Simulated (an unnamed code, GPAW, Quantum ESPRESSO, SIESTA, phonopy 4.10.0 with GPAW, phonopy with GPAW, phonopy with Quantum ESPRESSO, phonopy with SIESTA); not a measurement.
# Si: heat capacity C_V against temperature, fitted and tested on a withheld row

The database entry behind the starting cell differs from later determinations by our own check (about 0.1 % short), so it need not match the best structure at ambient conditions.

System: Si, 2 Si in the cell, space group Fd-3m. Cell as run: a = 3.823, b = 3.823, c = 3.823 Å, angles 60.0, 60.0, 60.0°, 2 atoms.

Method: DFT LDA, scalar-relativistic, plane waves, GPAW PAW setups (phonopy 4.10.0 with GPAW 26.7.0). Settings shared by all rows: cutoff 400 eV, smearing width 0.01 eV, 6×6×6 k-mesh, own relaxed cell on, 2×2×2 supercell, displacement 0.01 Å, n displaced cells 1. These are harmonic frequencies at zero temperature: anharmonic shifts and linewidths and thermal expansion are left out. The q mesh stands for a supercell only 7.6 Å across, so branches between the solved wavevectors are rough.

Harmonic thermodynamic functions per atom, summed by phonopy over a mesh off the zone centre; melting is ignored.

The table, with one value held back:

```
temperature (K)  heat capacity C_V (J/mol-atom/K)
              0                              0.00
             50                              3.25
            100                              7.93
            200                             15.67
            300                             19.78
            400                             21.76
            500                             22.82
            600                             23.43
            700                             23.82
            800                                 ?
            900                             24.25
           1000                             24.38
```

Q: Choose a law, fit it, and give the withheld heat capacity C_V (temperature = 800 K).

**Law.** At high temperature the harmonic heat capacity approaches 3R as C_V = 3R (1 − Θ²/20T² + b/T⁴), a parabola in 1/T², with Θ the second-moment Debye temperature. Only rows above 0.85 × 3R are used. In symbols, C_V = c0 + c1 w + c2 w², w = 10⁴/T², with heat capacity C_V in J/mol-atom/K.

**Fit.** Least squares on 6 rows gives c0 = 24.938, c1 = -56.8296 and c2 = 95.7966.

```
temperature (K)         w  computed     fit  computed − fit
            400    0.0625     21.76  21.760           0.000
            500      0.04     22.82  22.818           0.002
            600  0.027778     23.43  23.433          -0.003
            700  0.020408     23.82  23.818           0.002
            900  0.012346     24.25  24.251          -0.001
           1000      0.01     24.38  24.379           0.001
```

The intercept, 24.94, stands against 3R = 24.94 J/(mol K). From the linear term, Θ = √(−20 × 10⁴ c1 / c0) = 675 K.

**Prediction.** At temperature = 800 K, w = 0.015625, so the law predicts 24.073 J/mol-atom/K. The computed value is 24.07 J/mol-atom/K, within one unit of its last digit of the prediction. The row lies between fitted rows, so this is an interpolation. The miss is of the size of the rounding of the printed values.

Cost of the run (GPAW, forces on displaced supercells, LDA, Si, 2 atoms in the unit cell, k-mesh 6×6×6, supercell 2×2×2): 2.1 min of wall time on 4 MPI ranks of Intel Xeon Platinum 8259CL at 2.50GHz (Skylake/Cascade Lake), shared host.

[Host names and launcher messages were left out of these logs when they were recorded.]

[Logs are printed without paths, hosts, clocks, repeated set-up lines and the standing remarks that a program may print on its own settings, such as how far it seeks lower states.]

[Hosts, paths, dates, database ids (printed as entryN), source tags and the programs' standing remarks are cut or masked in the printed files.]

[This study's Quantum ESPRESSO runs used version 7.5.]
